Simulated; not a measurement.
## Magnetic state of EuO from several starts

A self-consistent run ends on one state, which hangs on the start. Several orders of EuO are therefore started and their energies compared.

Program: an electronic-structure code. Level of theory: PBEsol with U = 6 eV on Eu f; plane-wave spin-polarised DFT, collinear, default PAW files, self-consistent single point. Results are calculated unless marked as measured.

Most raw output is cut from this account.

## (1) The structure

The structure is cubic, space group Fm-3m (No. 225). The conventional cell has a = 5.144 Å, b = 5.144 Å, c = 5.144 Å, α = 90.00°, β = 90.00°, γ = 90.00°. Nearest to Eu lie 6 O at 2.57 Å. O has 6 Eu at 2.57 Å nearest. Farther neighbours and most contacts between anions are not listed.

## (2) Run 1 (ferro +)

The density is converged from the given moments; the state reached depends on that start.

All moments start parallel, the simplest order.

input.yaml

```yaml
crystal:
  lattice:
    - [0.0, 2.57195, 2.57195]
    - [2.57195, 0.0, 2.57195]
    - [2.57195, 2.57195, 0.0]
  atoms:
    - { symbol: Eu, position: [0.0, 0.0, 0.0], spin: 7.0 }
    - { symbol: O, position: [0.5, 0.5, 0.5] }
magnetization:
  spin_polarized: true
kpoints:
  mp_grid: { grid: [10, 10, 10] }
hamiltonian:
  xc: pbesol
  hubbard:
    sites: [{ species: Eu, l: f, u_eff: 6.0 }]
    projectors: ortho-atomic
scf:
  occupations: { method: fermi_dirac, width: 0.1 }
  lower_state_search: "off"
checkpoint:
  write: ground.run
  compress: false
  write_wavefunctions: false
  write_every: 100000
```

Command:

```bash
$ dft run input.yaml --threads 4 --pin off --max-ram 8192MiB --backend cpu --events-out ev --progress --plain --runs-dir out
```

The job ended after 2.1 s (4 threads of Intel Xeon 6975P-C (Granite Rapids), shared host; peak memory 0.37 GiB).

Site moment by atom:

| atom | site moment (μB) |
| --- | --- |
| Eu1 | 6.75 |
| O2 | -0.09 |

The run ends ferromagnetic, with moments up to 6.75 μB.

## (3) Order 2, typed as antiferro q=(0,1/2,1/2) +−

Wavevectors q are in fractions of the reciprocal vectors of the first cell as typed.

Now an order with opposed moments, at the same cutoff and smearing.

This order needs a doubled cell of 4 atoms.

input.yaml, the sections that differ from step 2:

```yaml
crystal:
  lattice:
    - [0.0, 2.57195, 2.57195]
    - [5.1439, 0.0, 5.1439]
    - [5.1439, 2.57195, 2.57195]
  atoms:
    - { symbol: Eu, position: [0.0, 0.0, 0.0], spin: 7.0 }
    - { symbol: Eu, position: [0.0, 0.5, 0.0], spin: -7.0 }
    - { symbol: O, position: [0.5, 0.0, 0.5] }
    - { symbol: O, position: [0.5, 0.5, 0.5] }
kpoints:
  mp_grid: { grid: [10, 5, 10] }
# magnetization, hamiltonian, scf, checkpoint: as in step 2
```

Run time: 2.8 s. Hardware: 4 threads; peak memory 0.62 GiB.

Site moment by atom:

| atom | site moment (μB) |
| --- | --- |
| Eu1 | 6.74 |
| Eu2 | -6.74 |
| O3 | 0.03 |
| O4 | -0.03 |

The run ends antiferromagnetic, with moments up to 6.74 μB, 12.3 meV an atom above the first run in free energy.

## (4) Order 3, typed as antiferro q=(0,0,1/2) +−

The cell is doubled to 4 atoms to hold this order.

This run holds the same structure in another cell (b 7.275 → 3.637 Å, c 6.300 → 7.275 Å, α 30.0 → 60.0°, β 54.7 → 60.0°).

input.yaml, the sections that differ from step 3:

```yaml
crystal:
  lattice:
    - [0.0, 2.57195, 2.57195]
    - [2.57195, 0.0, 2.57195]
    - [5.1439, 5.1439, 0.0]
  atoms:
    - { symbol: Eu, position: [0.0, 0.0, 0.0], spin: 7.0 }
    - { symbol: Eu, position: [0.0, 0.0, 0.5], spin: -7.0 }
    - { symbol: O, position: [0.5, 0.5, 0.25] }
    - { symbol: O, position: [0.5, 0.5, 0.75] }
kpoints:
  mp_grid: { grid: [10, 10, 5] }
# magnetization, hamiltonian, scf, checkpoint: as in step 3
```

Wall time 2.3 s (4 threads); peak memory 0.59 GiB.

Site moment by atom:

| atom | site moment (μB) |
| --- | --- |
| Eu1 | 6.75 |
| Eu2 | -6.75 |
| O3 | 0.00 |
| O4 | 0.00 |

The run ends antiferromagnetic, with moments up to 6.75 μB, 11.8 meV an atom above the first run in free energy.

## (5) Ranking

Lowest of the starts tried; no proof of the ground state. Ranking, by row:

| typed order | final state | order kept | energy over the lowest (meV an atom) | energy (meV a magnetic atom) | largest moment (μB) | net moment (μB a cell) | atoms |
| --- | --- | --- | --- | --- | --- | --- | --- |
| ferro + | ferromagnetic | yes | 0 | 0 | 6.754 | 7 | 2 |
| antiferro q=(0,0,1/2) +- | antiferromagnetic | yes | 11.79 | 23.57 | 6.746 | 0 | 4 |
| antiferro q=(0,1/2,1/2) +- | antiferromagnetic | yes | 12.33 | 24.66 | 6.741 | 0 | 4 |

## (6) Do the couplings give these energies?

Couplings from a run on the lowest state (constrained moments), for some of the shells:

| pair | distance (Å) | mean J (meV) | range within the shell (meV) |
| --- | --- | --- | --- |
| Eu–Eu | 3.64 | 1.51 | 0 |
| Eu–Eu | 5.14 | 0.421 | 0 |
| Eu–Eu | 6.30 | 0.0181 | 0 |
| Eu–Eu | 7.27 | 0.0173 | 0 |
| Eu–Eu | 8.13 | 0.0174 | 0 |
| Eu–Eu | 8.91 | 4.3e-4 | 0 |
| Eu–Eu | 9.62 | 0.00168 | 0 |
| Eu–Eu | 10.29 | 0.00655 | 0 |

With E = −Σ J e·e over ordered pairs, summed pair by pair out to 10.91 Å, the orders cost (meV a magnetic atom):

| typed order | self-consistent | from the couplings |
| --- | --- | --- |
| ferro + | 0.0 | 0.0 |
| antiferro q=(0,0,1/2) +- | 23.6 | 24.2 |
| antiferro q=(0,1/2,1/2) +- | 24.7 | 25.5 |

## (7) Results

```
lowest state found                : ferromagnetic (typed ferro +)
largest site moment in that state : 6.75 μB
net moment a cell in that state   : 7 μB
next state                        : antiferromagnetic, 23.6 meV a magnetic atom higher
```

Of the runs that finished, the ferromagnetic state from the start «ferro +» lies lowest, with moments up to 6.75 μB, 24 meV a magnetic atom below the next, an antiferromagnetic state. The moments on Eu change by no more than 1 % between the orders, so they keep their size. The couplings rank the orders as the self-consistent runs do; the largest miss is 0.793 meV, on an order at 24.7 meV.

Caveats: Only the starts of this study were tried; further patterns, canted and longer-period orders are not in the ranking. The cell is a database entry; whether it is the phase that this substance takes at low temperature was not checked, so the results belong to this structure alone. The program's own search for lower states was off in the run that this rests on. The 4f shell is half filled, so it carries no orbital moment to first order.

[Logs and program files are shortened in this print: banners, set-up blocks, solver, clock and traceback lines can be left out without a mark of their own.]

[Logs are printed without paths, hosts, clocks, repeated set-up lines and the standing remarks that a program may print on its own settings, such as how far it seeks lower states.]

[Hosts, paths, dates, database ids (printed as entryN), source tags and the programs' standing remarks are cut or masked in the printed files.]

[Where a cell is said to come from a database of computed structures, the database is the Materials Project.]
